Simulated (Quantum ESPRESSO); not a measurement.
## Energy-loss spectra of GaP at finite momentum

What would EELS show for GaP at finite q?

Main program and level: Quantum ESPRESSO 7.5; DFT, PBE, plane waves with norm-conserving potentials (PseudoDojo), scalar-relativistic, Liouville-Lanczos linear response at finite momentum transfer.

Report form: the programs' logs are mostly left out.

### Step 1. The starting structure

Symmetry: F-43m, No. 216, cubic system. Conventional cell: a = 5.451 Å, b = 5.451 Å, c = 5.451 Å, α = 90.00°, β = 90.00°, γ = 90.00°. Ga has 4 P at 2.36 Å nearest. P has 4 Ga at 2.36 Å nearest. Farther neighbours are not listed.

### Step 2. Ground state

First the ground state: is it a metal or has it a gap?

This step: DFT, PBE, plane waves with norm-conserving potentials (PseudoDojo), scalar-relativistic, ground state (Quantum ESPRESSO 7.5).

scf.in

```
&control
  calculation = 'scf'
  prefix = 'x'
  outdir = './tmp'
  pseudo_dir = './'
  verbosity = 'high'
/
&system
  ibrav = 0
  nat = 2
  ntyp = 2
  ecutwfc = 90
  occupations = 'smearing'
  smearing = 'fd'
  degauss = 0.003675
  nbnd = 13
/
&electrons
  conv_thr = 1e-09
  electron_maxstep = 100
/
ATOMIC_SPECIES
  Ga 1.0 Ga.upf
  P 1.0 P.upf
CELL_PARAMETERS angstrom
  0.000000000000 2.725250000000 2.725250000000
  2.725250000000 0.000000000000 2.725250000000
  2.725250000000 2.725250000000 0.000000000000
ATOMIC_POSITIONS crystal
  Ga 0.000000000000 0.000000000000 0.000000000000
  P 0.750000000000 0.750000000000 0.750000000000
K_POINTS automatic
  7 7 7 0 0 0
```

Started as:

```
$ mpirun -n 4 pw.x -nk 4 -in scf.in
```

Elapsed: 4.6 s, on 4 MPI ranks of Arm Neoverse V2, shared host; peak memory 0.07 GiB; 18 s of CPU time.

This step gave:

- total energy: -166.9 Ry
- gap on the k-mesh: 1.593 eV
- direct gap on the mesh: 1.818 eV

There is a gap, 1.59 eV on this mesh (points off the mesh can give less).

### Step 3. Ground state with the final occupations

With the gap or the metal settled, the ground state is repeated with the fitting occupations, and the later steps take its density.

Edit scf.in of step 2 so:

```diff
@@ -12,6 +12,3 @@
   ecutwfc = 90
-  occupations = 'smearing'
-  smearing = 'fd'
-  degauss = 0.003675
-  nbnd = 13
+  occupations = 'fixed'
 /
```

Started as:

```
$ mpirun -n 4 pw.x -nk 4 -in scf.in
```

Wall time 4.7 s (4 MPI ranks); peak memory 0.07 GiB; 18 s of CPU time.

### Step 4. Loss function, TDDFT

The inverse dielectric function at finite momentum is what electrons and inelastic X-rays measure.

This step: DFT, PBE, plane waves with norm-conserving potentials (PseudoDojo), scalar-relativistic, Liouville-Lanczos linear response at finite momentum transfer (Quantum ESPRESSO 7.5).

eels.in

```
&lr_input
  prefix = 'x'
  outdir = './tmp'
  restart = .false.
/
&lr_control
  calculator = 'lanczos'
  itermax = 300
  q1 = 0.18402
  q2 = 0.0
  q3 = 0.0
  approximation = 'TDDFT'
  pseudo_hermitian = .true.
/
```

spectrum.in

```
&lr_input
  prefix = 'x'
  outdir = './tmp'
  eels = .true.
  itermax0 = 300
  itermax = 20000
  extrapolation = 'osc'
  epsil = 0.02205
  units = 1
  start = 0.0
  end = 40
  increment = 0.08
/
```

Started as:

```
$ mpirun -n 4 turbo_eels.x -nk 4 -in eels.in
$ turbo_spectrum.x -in spectrum.in
```

Elapsed: 4.2 min, on 4 MPI ranks; peak memory 0.24 GiB; 17 min of CPU time.

Numbers from this step:

| Quantity | Value |
| --- | --- |
| f-sum rule violated by | 59.31 % |
| centre of weight of the strongest loss peak in the window | 16.90 eV |

|q| = 0.30 Å⁻¹. The momentum lies along (1.00, 0.00, 0.00); sum at mesh points, not converged in k. Table of loss function −Im 1/ε(q,E), q = 0.30 Å⁻¹ by energy loss; read off at these points:

```csv
energy loss (eV),"loss function −Im 1/ε(q,E), q = 0.30 Å⁻¹"
0.0,0
2.0,0.00434
4.0,0.0103
6.0,0.0231
8.0,0.167
10.0,0.346
12.0,0.606
14.0,1.20
16.0,2.48
16.9,2.82
18.0,2.35
20.0,1.12
22.0,0.599
24.0,0.390
26.0,0.290
28.0,0.228
30.0,0.183
32.0,0.151
34.0,0.131
36.0,0.120
38.0,0.115
40.0,0.112
```

The loss function −Im 1/ε(q,E), q = 0.30 Å⁻¹ has its highest peak at 16.9 eV.

### Step 5. Loss function, RPA

At finite momentum transfer the loss function −Im 1/ε shows plasmons and single-particle transitions.

Edit eels.in of step 4 so:

```diff
@@ -11,3 +11,3 @@
   q3 = 0.0
-  approximation = 'TDDFT'
+  approximation = 'RPA_with_CLFE'
   pseudo_hermitian = .true.
```

spectrum.in is that of step 4.

Wall time 4.2 min (4 MPI ranks); peak memory 0.23 GiB.

Numbers from this step:

```
f-sum rule violated by                                    : 59.55 %
centre of weight of the strongest loss peak in the window : 16.93 eV
```

|q| = 0.30 Å⁻¹. The momentum lies along (1.00, 0.00, 0.00); sum at mesh points, not converged in k. The loss function −Im 1/ε(q,E), q = 0.30 Å⁻¹ by energy loss; read off at these points:

```csv
energy loss (eV),"loss function −Im 1/ε(q,E), q = 0.30 Å⁻¹"
0.0,0
2.0,0.00429
4.0,0.0101
6.0,0.0229
8.0,0.169
10.0,0.356
12.0,0.616
14.0,1.19
16.0,2.34
17.0,2.62
18.0,2.25
20.0,1.14
22.0,0.627
24.0,0.415
26.0,0.311
28.0,0.244
30.0,0.193
32.0,0.157
34.0,0.133
36.0,0.120
38.0,0.114
40.0,0.110
```

The centre of weight of the strongest loss peak stays at 16.9 eV, at about the same cost.

### Step 6. Summary of results

```json
{
 "centre of weight of the strongest loss peak in the window (loss function, TDDFT, q = 0.30 per Å)": "16.9 eV",
 "centre of weight of the strongest loss peak in the window (loss function, RPA, q = 0.30 per Å)": "16.9 eV"
}
```

**Reading.** The centre of weight of the loss peak changes by under 1 % in “loss function, RPA”. At q = 0.30 Å⁻¹ the loss function has distinct maxima near 16.9 eV. Heights and fine structure depend on the k-mesh and the broadening typed, and on the length of the Lanczos chain. The window ends at 40 eV, and stronger loss can lie above it. Excitons are missing, and the PBE gap shifts the onset of loss.

[Machine, clock, banner and «Message from routine» lines are left out of the logs.]

[Logs are printed without paths, hosts, clocks, repeated set-up lines and the standing remarks that a program may print on its own settings, such as how far it seeks lower states.]

[Hosts, paths, dates, database ids (printed as entryN), source tags and the programs' standing remarks are cut or masked in the printed files.]
